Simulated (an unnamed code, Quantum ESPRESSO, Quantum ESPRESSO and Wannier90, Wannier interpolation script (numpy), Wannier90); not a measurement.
# PdRh: spin Hall conductivity from Wannier functions

How well does PdRh turn a charge current into a spin current?

Calculated with Quantum ESPRESSO and Wannier90; PBE, plane waves, spinors with spin–orbit coupling; Wannier interpolation.

In doubt: a PseudoDojo file used here is known to give poor structures and forces, which bears on pressures, cells, forces and phonons.

**1. The structure**

The structure is trigonal, space group R-3m (No. 166). The conventional cell has a = 2.758 Å, b = 2.758 Å, c = 13.486 Å, α = 90.00°, β = 90.00°, γ = 120.00°. Nearest to Pd lie 6 Rh at 2.75 Å and 6 Pd at 2.76 Å. Nearest to Rh lie 6 Pd at 2.75 Å and 6 Rh at 2.76 Å. Farther neighbours are not listed.

The cell is taken from the Materials Project. The cell comes from a database of computed structures and need not be a phase that has been made.

**2. SCF on spinors**

A spin Hall current needs spin–orbit coupling here, so the states are spinors from the start. The run fixes the density and the energy scale for the windows of the Wannier step.

The input, scf.in:

```
&control
  calculation = 'scf', prefix = 'w', outdir = './tmp', pseudo_dir = './pseudo'
/
&system
  ibrav = 0, nat = 2, ntyp = 2
  ecutwfc = 75
  occupations = 'smearing', smearing = 'fd', degauss = 0.003675
  nbnd = 55
  noncolin = .true., lspinorb = .true.
/
&electrons
  conv_thr = 1e-09, mixing_beta = 0.4, mixing_mode = 'plain', electron_maxstep = 100
/
CELL_PARAMETERS angstrom
 1.37921497 0.79629014 4.49524605
 -1.37921497 0.79629014 4.49524605
 0.00000000 -1.59258027 4.49524605
ATOMIC_SPECIES
 Pd 1.0 Pd.upf
 Rh 1.0 Rh.upf
ATOMIC_POSITIONS crystal
 Pd 0.00000000 0.00000000 0.00000000
 Rh 0.50000000 0.50000000 0.50000000
K_POINTS automatic
 9 9 9 0 0 0
```

On the command line:

```bash
$ OMP_NUM_THREADS=1 mpirun -n 2 pw.x -nk 2 -in scf.in > scf.out
```

Log:

```text
[excerpt: banner, timings and solver notes left out]
Program PWSCF v.7.5 starts
     bravais-lattice index     =            0
     lattice parameter (alat)  =       9.0121  a.u.
     unit-cell volume          =     199.8962 (a.u.)^3
     number of atoms/cell      =            2
     number of atomic types    =            2
     number of electrons       =        35.00
     number of Kohn-Sham states=           55
     kinetic-energy cutoff     =      75.0000  Ry
     charge density cutoff     =     300.0000  Ry
     scf convergence threshold =      1.0E-09
     mixing beta               =       0.4000
     number of iterations used =            8  plain     mixing
     Exchange-correlation= PBE
                           (   1   4   3   4   0   0   0)
     Non magnetic calculation with spin-orbit
     celldm(1)=   9.012141  celldm(2)=   0.000000  celldm(3)=   0.000000
     celldm(4)=   0.000000  celldm(5)=   0.000000  celldm(6)=   0.000000
     crystal axes: (cart. coord. in units of alat)
               a(1) = (   0.289203   0.166971   0.942593 )
               a(2) = (  -0.289203   0.166971   0.942593 )
               a(3) = (   0.000000  -0.333943   0.942593 )
     reciprocal axes: (cart. coord. in units 2 pi/alat)
               b(1) = (  1.728889  0.998175  0.353634 )
               b(2) = ( -1.728889  0.998175  0.353634 )
               b(3) = (  0.000000 -1.996349  0.353634 )
     PseudoPot. # 1 for Pd read from file:
     ./pseudo/Pd.upf
     Pseudo is Norm-conserving + core correction, Zval = 18.0
     Generated using ONCVPSP code by D. R. Hamann
     PseudoPot. # 2 for Rh read from file:
     ./pseudo/Rh.upf
     Pseudo is Norm-conserving + core correction, Zval = 17.0
     Generated using ONCVPSP code by D. R. Hamann
     atomic species   valence    mass     pseudopotential
     Pd               18.00     1.00000     Pd( 1.00)
     Rh               17.00     1.00000     Rh( 1.00)
     12 Sym. Ops., with inversion, found
   Cartesian axes
     site n.     atom                  positions (alat units)
         1        Pd     tau(   1) = (   0.0000000   0.0000000   0.0000000  )
         2        Rh     tau(   2) = (   0.0000000   0.0000000   1.4138900  )
     number of k points=    85  Fermi-Dirac smearing, width (Ry)=  0.0037
                       cart. coord. in units 2pi/alat
        k(    1) = (   0.0000000   0.0000000   0.0000000), wk =   0.0013717
        k(    2) = (   0.0000000  -0.2218166   0.0392927), wk =   0.0082305
[... cut ...]
   -28.5222 -28.5222 -28.4024 -28.4024 -24.8055 -24.8055 -24.7130 -24.7130
    15.3744  15.3744  15.5221  15.5221  15.9691  15.9691  16.6721  16.6721
    17.4049  17.4049  17.9535  17.9535  18.0727  18.0727  18.3977  18.3977
    19.0369  19.0369  19.8695  19.8695  20.1428  20.1428  20.9050  20.9050
    34.1814  34.1814  35.1336  35.1336  36.2342  36.2342  37.6663  37.6663
    38.0157  38.0157  40.3993  40.3993  40.6907  40.6907  43.0269
          k =-0.0000 0.0000 0.4715 (  2184 PWs)   bands (ev):
   -64.1795 -64.1795 -58.1817 -58.1817 -32.9198 -32.9198 -28.6315 -28.6315
   -28.5187 -28.5187 -28.3253 -28.3253 -24.7547 -24.7547 -24.6222 -24.6222
    14.3614  14.3614  14.7494  14.7494  17.0165  17.0165  17.1935  17.1935
    17.5866  17.5866  17.6270  17.6270  17.7682  17.7682  18.0833  18.0833
    18.7168  18.7168  18.9060  18.9060  19.6481  19.6481  19.8301  19.8301
    33.7265  33.7265  35.7280  35.7280  37.5798  37.5798  38.4475  38.4475
    43.3766  43.3767  43.4379  43.4383  43.5271  43.5281  43.7596
          k =-0.0000 1.7745 0.1572 (  2189 PWs)   bands (ev):
   -64.1754 -64.1754 -58.1755 -58.1755 -32.9302 -32.9302 -28.6537 -28.6537
   -28.5190 -28.5190 -28.3483 -28.3483 -24.7630 -24.7630 -24.6551 -24.6551
    14.8368  14.8368  15.0359  15.0359  16.6705  16.6705  16.8656  16.8656
    17.3950  17.3950  17.7560  17.7560  17.8048  17.8048  18.2790  18.2790
    18.6021  18.6021  19.0721  19.0721  19.8212  19.8212  20.2331  20.2331
    34.5895  34.5895  35.3781  35.3781  37.4951  37.4951  38.4267  38.4267
    40.6810  40.6810  41.1566  41.1566  42.4712  42.4712  43.3574
     the Fermi energy is    20.1964 ev
!    total energy              =    -505.50764687 Ry
     estimated scf accuracy    <          2.0E-10 Ry
     smearing contrib. (-TS)   =      -0.00254670 Ry
     internal energy E=F+TS    =    -505.50510017 Ry
     The total energy is F=E-TS. E is the sum of the following terms:
     one-electron contribution =    -136.01823845 Ry
     hartree contribution      =      91.97375426 Ry
     xc contribution           =     -80.14062630 Ry
     ewald contribution        =    -381.31998968 Ry
     convergence has been achieved in  13 iterations
     XML data file, charge density, pseudopotentials, collected wavefunctions
     Called by init_run:
     Called by electrons:
     Called by c_bands:
     Called by *egterg:
     Called by h_psi:
                                        0.00s GPU  (    1691 calls)
     General routines
     Parallel routines
=------------------------------------------------------------------------------=
   JOB DONE.
=------------------------------------------------------------------------------=
=------------------------------------------------------------------------------=
   JOB DONE.
=------------------------------------------------------------------------------=
```

Run time: 7 min. Hardware: 2 MPI ranks of Arm Neoverse V2, shared host.

This step gave:

```
Fermi energy : 20.20 eV
```

The run, held to time reversal, converged; its Fermi energy lies at 20.20 eV on this program's zero.

**3. States along a path**

A path that lies mostly off the mesh serves as the test of the interpolation.

The input, bands.in:

```
&control
  calculation = 'bands', prefix = 'w', outdir = './tmp', pseudo_dir = './pseudo', verbosity = 'low'
/
&system
  ibrav = 0, nat = 2, ntyp = 2
  ecutwfc = 75
  occupations = 'smearing', smearing = 'fd', degauss = 0.003675
  nbnd = 55
  noncolin = .true., lspinorb = .true.
/
&electrons
  conv_thr = 1e-09, mixing_beta = 0.4, mixing_mode = 'plain', electron_maxstep = 100, diago_full_acc = .true.
/
CELL_PARAMETERS angstrom
 1.37921497 0.79629014 4.49524605
 -1.37921497 0.79629014 4.49524605
 0.00000000 -1.59258027 4.49524605
ATOMIC_SPECIES
 Pd 1.0 Pd.upf
 Rh 1.0 Rh.upf
ATOMIC_POSITIONS crystal
 Pd 0.00000000 0.00000000 0.00000000
 Rh 0.50000000 0.50000000 0.50000000
K_POINTS crystal_b
6
 0.00000000 0.00000000 0.00000000 10
 0.50000000 0.50000000 0.50000000 10
 0.81241416 0.18758584 0.50000000 10
 0.50000000 -0.18758584 0.18758584 10
 0.50000000 0.00000000 -0.00000000 10
 0.00000000 0.00000000 0.00000000 10
```

On the command line:

```bash
$ OMP_NUM_THREADS=1 mpirun -n 2 pw.x -nk 2 -in bands.in > bands.out
```

Log:

```text
[excerpt: banner, timings and solver notes left out]
[banner, memory and clock lines left out]
     bravais-lattice index     =            0
     lattice parameter (alat)  =       9.0121  a.u.
     unit-cell volume          =     199.8962 (a.u.)^3
     number of atoms/cell      =            2
     number of atomic types    =            2
     number of electrons       =        35.00
     number of Kohn-Sham states=           55
     kinetic-energy cutoff     =      75.0000  Ry
     charge density cutoff     =     300.0000  Ry
     Exchange-correlation= PBE
[...]
-64.1797 -64.1797 -58.1811 -58.1811 -32.9222 -32.9222 -28.6831 -28.6831
   -28.4712 -28.4712 -28.3256 -28.3256 -24.7420 -24.7420 -24.6213 -24.6213
    12.8811  12.8811  14.7336  14.7336  16.9814  16.9814  17.2214  17.2214
    17.3665  17.3665  17.3745  17.3745  17.5760  17.5760  19.0687  19.0687
    19.0949  19.0949  20.4059  20.4059  20.5814  20.5814  21.0694  21.0694
    27.7951  27.7951  36.2372  36.2372  36.9840  36.9840  40.7989  40.7989
    41.2119  41.2119  41.6945  41.6945  41.9093  41.9093  41.9333
     XML data file, pseudopotentials, collected wavefunctions
                                        0.00s GPU  (     996 calls)
                                        0.00s GPU  (     996 calls)
```

The job ended after 2.1 min (2 MPI ranks).

**4. Non-self-consistent run**

This interface needs every point of a uniform mesh, without symmetry, and many empty states for the outer window.

The input, nscf.in:

```
&control
  calculation = 'nscf', prefix = 'w', outdir = './tmp', pseudo_dir = './pseudo', verbosity = 'low'
/
&system
  ibrav = 0, nat = 2, ntyp = 2
  ecutwfc = 75
  occupations = 'smearing', smearing = 'fd', degauss = 0.003675
  nbnd = 90
  noncolin = .true., lspinorb = .true.
  nosym = .true., noinv = .true.
/
&electrons
  conv_thr = 1e-09, mixing_beta = 0.4, mixing_mode = 'plain', electron_maxstep = 100, diago_full_acc = .true.
/
CELL_PARAMETERS angstrom
 1.37921497 0.79629014 4.49524605
 -1.37921497 0.79629014 4.49524605
 0.00000000 -1.59258027 4.49524605
ATOMIC_SPECIES
 Pd 1.0 Pd.upf
 Rh 1.0 Rh.upf
ATOMIC_POSITIONS crystal
 Pd 0.00000000 0.00000000 0.00000000
 Rh 0.50000000 0.50000000 0.50000000
K_POINTS crystal
216
 0.0000000000 0.0000000000 0.0000000000 0.00462963
 0.0000000000 0.0000000000 0.1666666667 0.00462963
 0.0000000000 0.0000000000 0.3333333333 0.00462963
 ... (the rest of the uniform mesh)
```

On the command line:

```bash
$ OMP_NUM_THREADS=1 mpirun -n 2 pw.x -nk 2 -in nscf.in > nscf.out
```

Log:

```text
[excerpt: banner, timings and solver notes left out]
[banner, memory and clock lines left out]
     bravais-lattice index     =            0
     lattice parameter (alat)  =       9.0121  a.u.
     unit-cell volume          =     199.8962 (a.u.)^3
     number of atoms/cell      =            2
     number of atomic types    =            2
     number of electrons       =        35.00
     number of Kohn-Sham states=           90
     kinetic-energy cutoff     =      75.0000  Ry
     charge density cutoff     =     300.0000  Ry
[...]
Dense  grid:    17567 G-vectors     FFT dimensions: (  50,  50,  50)
     The potential is recalculated from file :
     ./tmp/w.save/charge-density
     Starting wfcs are   38 randomized atomic wfcs +   52 random wfcs
     Band Structure Calculation
     End of band structure calculation
     Number of k-points >= 100: set verbosity='high' to print the bands.
     the Fermi energy is    20.1821 ev
     (compare with:    20.1964 eV, computed in scf)
     XML data file, pseudopotentials, collected wavefunctions
                                        0.00s GPU  (    3870 calls)
                                        0.00s GPU  (    3870 calls)
```

The job ended after 19 min (2 MPI ranks).

**5. The interface to Wannier90**

Overlaps between neighbouring points give spreads and the position operator; the spin matrices serve the spin current.

The input, pw2wan.in:

```
&inputpp
  outdir = './tmp', prefix = 'w', seedname = 'w'
  write_mmn = .true., write_amn = .true., write_spn = .true., spn_formatted = .true.
/
```

On the command line:

```bash
$ OMP_NUM_THREADS=1 mpirun -n 2 pw2wannier90.x -in pw2wan.in > pw2wannier90.out
```

Log:

```text
[excerpt: banner, timings and solver notes left out]
[banner, memory and clock lines left out]
     Reading nscf_save data
     ./tmp/w.save/
     IMPORTANT: XC functional enforced from input :
     Exchange-correlation= PBE
                           (   1   4   3   4   0   0   0)
     Any further DFT definition will be discarded
     Please, verify this is what you really want
     Reading collected, re-writing distributed wavefunctions
      Spin CASE ( non-collinear )
  Wannier mode is: standalone
  -----------------
  *** Reading nnkp
  -----------------
[...]
0.000000    0.000000    0.000000  1  1  1    1.000000
[... cut ...]
  *** Compute  A projections
  Number of local k points =      216
  AMN calculated
  ---------------
  *** Compute  M
  ---------------
  Number of local k points =      216
  MMN calculated
  ------------------
  *** Compute  Spin
  ------------------
  Number of local k points =      216
  SPIN calculated
  *** Orbital terms are not computed
  *** SHC terms are not computed
  ----------------
  *** Write bands
  ----------------
  *** Plot info is not printed
  *** Parity info is not printed
  ------------
  *** Stop pp
  ------------
     Internal routines:
     Internal routines:
```

It took 2.8 min on 2 MPI ranks.

**6. Another try**

This run tests a mistake that is easy to make.

The input, w.win:

```
num_wann = 36
num_bands = 74
exclude_bands = 1-16
dis_win_max = 63.66
dis_froz_max = 44.15
dis_num_iter = 100
dis_conv_tol = 1e-7
dis_mix_ratio = 0.8
num_iter = 0
conv_tol = 1e-6
conv_window = 4
num_print_cycles = 50
guiding_centres = true
spinors = true
spn_formatted = true
write_u_matrices = true
begin projections
f=0.000000,0.000000,0.000000:s;p;d
f=0.500000,0.500000,0.500000:s;p;d
end projections
begin unit_cell_cart
ang
 1.37921497 0.79629014 4.49524605
 -1.37921497 0.79629014 4.49524605
 0.00000000 -1.59258027 4.49524605
end unit_cell_cart
begin atoms_frac
Pd 0.00000000 0.00000000 0.00000000
Rh 0.50000000 0.50000000 0.50000000
end atoms_frac
mp_grid = 6 6 6
begin kpoints
 0.0000000000 0.0000000000 0.0000000000
 0.0000000000 0.0000000000 0.1666666667
 0.0000000000 0.0000000000 0.3333333333
 ... (the rest of the uniform mesh)
end kpoints
```

On the command line:

```bash
$ OMP_NUM_THREADS=1 wannier90.x w > wannier90_bad.out
```

Log:

```text
[excerpt: banners, tables of k-points and intermediate centres left out]
                                    SYSTEM
                                    ------
                              Lattice Vectors (Ang)
                    a_1     1.379215   0.796290   4.495246
                    a_2    -1.379215   0.796290   4.495246
                    a_3     0.000000  -1.592580   4.495246
                   Unit Cell Volume:      29.62157  (Ang^3)
                        Reciprocal-Space Vectors (Ang^-1)
                    b_1     2.277812   1.315095   0.465913
                    b_2    -2.277812   1.315095   0.465913
                    b_3    -0.000000  -2.630191   0.465913
 *----------------------------------------------------------------------------*
 |   Site       Fractional Coordinate          Cartesian Coordinate (Ang)     |
 +----------------------------------------------------------------------------+
 | pd   1   0.00000   0.00000   0.00000   |    0.00000   0.00000   0.00000    |
 | rh   1   0.50000   0.50000   0.50000   |    0.00000   0.00000   6.74287    |
 *----------------------------------------------------------------------------*
                                ------------
                                K-POINT GRID
[... cut ...]
 | The following shells are used:                       1,  2                 |
 +----------------------------------------------------------------------------+
 |                        Shell   # Nearest-Neighbours                        |
 |                        -----   --------------------                        |
 |                          1               2                                 |
 |                          2               6                                 |
 +----------------------------------------------------------------------------+
 | Completeness relation is fully satisfied [Eq. (B1), PRB 56, 12847 (1997)]  |
 +----------------------------------------------------------------------------+
 |                  b_k Vectors (Ang^-1) and Weights (Ang^2)                  |
 |                  ----------------------------------------                  |
 |            No.         b_k(x)      b_k(y)      b_k(z)        w_b           |
 |            ---        --------------------------------     --------        |
 +----------------------------------------------------------------------------+
 |                           b_k Directions (Ang^-1)                          |
 |                           -----------------------                          |
 |            No.           x           y           z                         |
 |            ---        --------------------------------                     |
 +----------------------------------------------------------------------------+
 Starting a new Wannier90 calculation ...
 Reading overlaps from w.mmn
 Reading projections from w.amn
 *------------------------------- DISENTANGLE --------------------------------*
 +----------------------------------------------------------------------------+
 |                              Energy  Windows                               |
 |                              ---------------                               |
 |                   Outer:   12.88108  to   63.66000  (eV)                   |
 |                   Inner:   12.88108  to   44.15000  (eV)                   |
 +----------------------------------------------------------------------------+
 ERROR AT K-POINT    1 THERE ARE 40 BANDS INSIDE THE INNER WINDOW AND ONLY36 TARGET BANDS
BANDS: (eV)  12.88108   12.88108   14.73359   14.73359   16.98143   16.98143   17.22139   17.22139   17.36646   17.36646
  17.37449   17.37449   17.57600   17.57600   19.06867   19.06867   19.09490   19.09490   20.40585   20.40585
  20.58142   20.58142   21.06945   21.06945   27.79506   27.79506   36.23719   36.23719   36.98397   36.98397
  40.79889   40.79889   41.21190   41.21190   41.69449   41.69449   41.90925   41.90925   41.93330   41.93330
  46.99058   46.99058   47.22350   47.22350   47.42939   47.42939   50.28480   50.28480   50.45167   50.45167
  50.61777   50.61777   51.18954   51.18954   54.92009   54.92009   56.29741   56.29741   56.41640   56.41640
  57.36103   57.36103   57.98724   57.98724   58.02243   58.02243   60.30708   60.30708   60.30730   60.30730
 Exiting.......
 dis_windows: More states in the frozen window than target WFs
 (rank: 0)
```

The run ended with an error.

The program's message: “dis_windows: More states in the frozen window than target WFs”

The fault put into the input: more frozen states than functions.

Every frozen state needs a function of its own, and at some k-point this window holds more states than there are functions. The top of the frozen window has to come down.

(Continued in part 2 of 3.)

[Logs and program files are shortened in this print: banners, set-up blocks, solver, clock and traceback lines can be left out without a mark of their own.]

[Logs are printed without paths, hosts, clocks, repeated set-up lines and the standing remarks that a program may print on its own settings, such as how far it seeks lower states.]

[Hosts, paths, dates, database ids (printed as entryN), source tags and the programs' standing remarks are cut or masked in the printed files.]

[Where a cell is said to come from a database of computed structures, the database is the Materials Project.]

[Lattice constants of own cells that a recipe calls measured were typed without a cited source.]
